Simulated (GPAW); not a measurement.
The O K edge of atom 3 in NbAgO3 (Pm-3m), with 2 Nb at 2.01 Å (linear, site symmetry 4/mmm), was computed in 2 ways: full core hole (charged cell) and no core hole. Program and functional: GPAW, LDA, Gaussian full width 0.9 eV up to 4 eV, rising linearly to 3.5 eV at 25 eV; cells of 5 and 20 atoms (the run without a hole in the smaller).

Each run is counted from its own lowest empty level or Fermi level and scaled to a mean of 1 over its first 20 eV.

| E (eV) | run 1 | run 2 |
| --- | --- | --- |
| -2.0 | 0.00 | 0.00 |
| -1.0 | 0.00 | 0.00 |
| 0.0 | 0.05 | 0.07 |
| 1.0 | 0.57 | 0.74 |
| 2.0 | 1.95 | 2.07 |
| 3.0 | 2.23 | 0.81 |
| 4.0 | 0.85 | 0.84 |
| 5.0 | 0.47 | 0.89 |
| 6.0 | 0.83 | 1.10 |
| 7.0 | 1.57 | 2.03 |
| 8.0 | 1.98 | 1.66 |
| 9.0 | 1.41 | 0.85 |
| 10.0 | 0.40 | 0.29 |
| 11.0 | 0.20 | 0.38 |
| 12.0 | 0.71 | 1.24 |
| 13.0 | 1.53 | 1.58 |
| 14.0 | 1.38 | 0.94 |
| 15.0 | 0.69 | 0.54 |
| 16.0 | 0.45 | 0.54 |
| 17.0 | 0.50 | 0.71 |
| 18.0 | 0.69 | 0.98 |
| 19.0 | 0.96 | 1.21 |
| 20.0 | 1.13 | 1.22 |
| 21.0 | 1.06 | 0.99 |
| 22.0 | 0.77 | 0.66 |
| 23.0 | 0.47 | 0.42 |
| 24.0 | 0.31 | 0.33 |
| 25.0 | 0.28 | 0.36 |
| 26.0 | 0.33 | 0.47 |
| 27.0 | 0.41 | 0.60 |
| 28.0 | 0.50 | 0.72 |
| 29.0 | 0.59 | 0.83 |
| 30.0 | 0.66 | 0.96 |
| 31.0 | 0.72 | 1.11 |
| 32.0 | 0.81 | 1.28 |

Q: Which run is which?

Run 1: no core hole (area from −2 to 6 eV 6.5, main maxima 2.5 eV (2.33), 8.1 eV (1.98), 13.4 eV (1.63) and 20.2 eV (1.14)). Run 2: full core hole (charged cell) (area from −2 to 6 eV 5.8, main maxima 2.0 eV (2.07), 7.1 eV (2.04), 12.7 eV (1.63) and 19.5 eV (1.25)). With each curve scaled to its own mean, the area from −2 to 6 eV with the hole is 5.8 against 6.5, and the centre of weight from −1 to 20 eV moves by +0.5 eV (first and strongest maxima below 20 eV: 2.5 eV (2.33), 8.1 eV (1.98) and 13.4 eV (1.63) without the hole, 2.0 eV (2.07), 7.1 eV (2.04) and 12.7 eV (1.63) with it): the weight at the onset falls, probably as the absorber's own filled states drop away from the neighbours' empty ones and mix less with them.

Wall times of the underlying runs (GPAW, LDA, NbAgO3, cutoff 500 eV), all on 4 MPI ranks of Arm Neoverse V2, shared host:

| run | atoms | k-mesh | spectrum's k-mesh | empty bands | core hole | wall time |
| --- | --- | --- | --- | --- | --- | --- |
| SCF | 5 | 6×6×6 | – | – | – | 12 s |
| core-level spectrum | 5 | 6×6×6 | 6×6×6 | 47 | – | 27 s |
| core-level spectrum | 20 | 3×3×3 | 4×4×4 | 178 | FCH | 4.9 min |

[Hosts, paths, dates, database ids (printed as entryN), source tags and the programs' standing remarks are cut or masked in the printed files.]

[Lists of maxima count a maximum above −3 eV only where it reaches 4 % of the highest in the window and stands out from its surroundings by 2 % of it (1.5 % where it reaches 55 %); shoulders and weaker maxima are passed over, and of the rest the first, up to two pre-edge ones and the few strongest are named.]
